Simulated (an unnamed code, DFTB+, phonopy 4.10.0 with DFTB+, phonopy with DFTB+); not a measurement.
## Hg (P6_3/mmc): a ladder of cost for phonons

What does a cheap method lose on the vibrations of Hg (P6_3/mmc)?

Calculated with the unnamed code; DFT LDA, scalar-relativistic, plane waves, PAW (first level).

This is not the structure that solid Hg takes at ambient pressure (space group No. 166); it is a model or a phase of other conditions.

## 1. The starting structure

It takes space group P6_3/mmc (No. 194, hexagonal). Conventional cell: a = 3.462 Å, b = 3.462 Å, c = 5.488 Å, α = 90.00°, β = 90.00°, γ = 120.00°. Nearest to Hg lie 12 Hg at 3.39 to 3.46 Å.

## 2. A first look

A cheap run with smearing and empty bands tells whether the crystal has a gap, which sets the smearing width and the k meshes later on.

input.yaml reads:

```yaml
crystal:
  lattice:
    - [3.46180964, 0.0, 0.0]
    - [-1.73090482, 2.99801509, 0.0]
    - [0.0, 0.0, 5.48754828]
  atoms:
    - { symbol: Hg, position: [0.66666667, 0.33333333, 0.75] }
    - { symbol: Hg, position: [0.33333333, 0.66666667, 0.25] }
kpoints:
  mp_grid: { grid: [6, 6, 4] }
hamiltonian:
  xc: lda
scf:
  occupations: { method: gaussian, width: 0.1 }
output:
  forces: true
  stress: true
  eigenvalues: true
```

Launch:

```
> dft run input.yaml --threads 2 --pin off --max-ram 5120MiB --backend cpu --events-out ev --progress --plain --runs-dir out
```

The runs that follow: relaxation; relaxing the cell and atoms; tight relaxation; linear response in the unnamed code; displaced cells, DFTB+ GFN1-xTB; force constants by phonopy, DFTB+ GFN1-xTB; side by side: unnamed-code LDA and DFTB+ GFN1-xTB; relaxing the cell, DFTB+ GFN1-xTB; displaced cells, DFTB+ GFN1-xTB (own cell); force constants by phonopy, DFTB+ GFN1-xTB (own cell); the two compared: unnamed-code LDA and DFTB+ GFN1-xTB (own cell); the level's own cell, DFTB+ GFN2-xTB; the ladder. Settings of the main run: cutoff 420 eV, 15×15×8 k-mesh, Methfessel-Paxton occupations, smearing width 0.15 eV, 3×3×2 q-mesh.

**Question.** What will these runs give for the highest frequency, unnamed-code LDA?

In the first level's cell, DFTB+ GFN1-xTB misses unnamed-code LDA by 50 % of its highest frequency (root mean square). Each in its own relaxed cell, DFTB+ GFN1-xTB misses unnamed-code LDA by 39 % of its highest frequency (root mean square). With unnamed-code LDA, Hg is stable on the wavevectors solved, and its spectrum reaches 96 cm⁻¹.

- volume per atom: 22.1 Å³
- highest optical zone-centre mode (no LO-TO term) (first level): 96.0 cm⁻¹
- lowest mode on the q mesh (acoustic ones at the zone centre apart) (first level): 3.94 cm⁻¹
- highest frequency, unnamed-code LDA: 96 cm⁻¹
- highest frequency, DFTB+ GFN1-xTB: 74.9 cm⁻¹
- highest frequency, DFTB+ GFN1-xTB (own cell): 40.8 cm⁻¹

Imaginary modes count as negative numbers here; near zero a small change of the force constants moves a frequency far, so these shares overstate differences in soft modes and another measure could rank the levels otherwise. Where modes are paired by rank, a crossing of modes can hide larger changes than these shares show. The relaxed volume lies over 12 % from the listed cell, so the listed entry may be faulty or another phase. No phonons were obtained from DFTB+ GFN2-xTB. On stability, DFTB+ GFN1-xTB and DFTB+ GFN1-xTB (own cell) disagree with the reference. Fitted and semiempirical models are trusted only near the systems that they were fitted to. These are harmonic frequencies at zero temperature: anharmonic shifts and linewidths and thermal expansion are left out. Spin-orbit coupling is left out, which can matter for the heavy elements here. In a metal the frequencies hang on the k mesh and the smearing, most of all near Kohn anomalies. The structure comes from a database and need not be the phase that is stable at ambient conditions.

Wall times in the study that this comes from, which may hold more runs than are used here (Hg), all on 2 threads of Intel Xeon Platinum 8375C at 2.90GHz (Ice Lake), shared host:

| program | run | level | atoms | k-mesh | cutoff | q-mesh | supercell | runs | wall time |
| --- | --- | --- | --- | --- | --- | --- | --- | --- | --- |
| unnamed code | SCF | LDA | 2 | 6×6×4 | 420 eV | – | – | 1 | 0.58 s |
| unnamed code | cell relaxation | LDA | 2 | 12×12×8 | 420 eV | – | – | 1 | 14 s |
| unnamed code | cell relaxation | LDA | 2 | 15×15×8 | 420 eV | – | – | 2 | 7.6 to 12 s each |
| unnamed code | DFPT phonons | LDA | 2 | 15×15×8 | 420 eV | 3×3×2 | – | 1 | 3.5 min |

[Host names and launcher messages were left out of these logs when they were recorded.]

[Logs are printed without paths, hosts, clocks, repeated set-up lines and the standing remarks that a program may print on its own settings, such as how far it seeks lower states.]

[Hosts, paths, dates, database ids (printed as entryN), source tags and the programs' standing remarks are cut or masked in the printed files.]
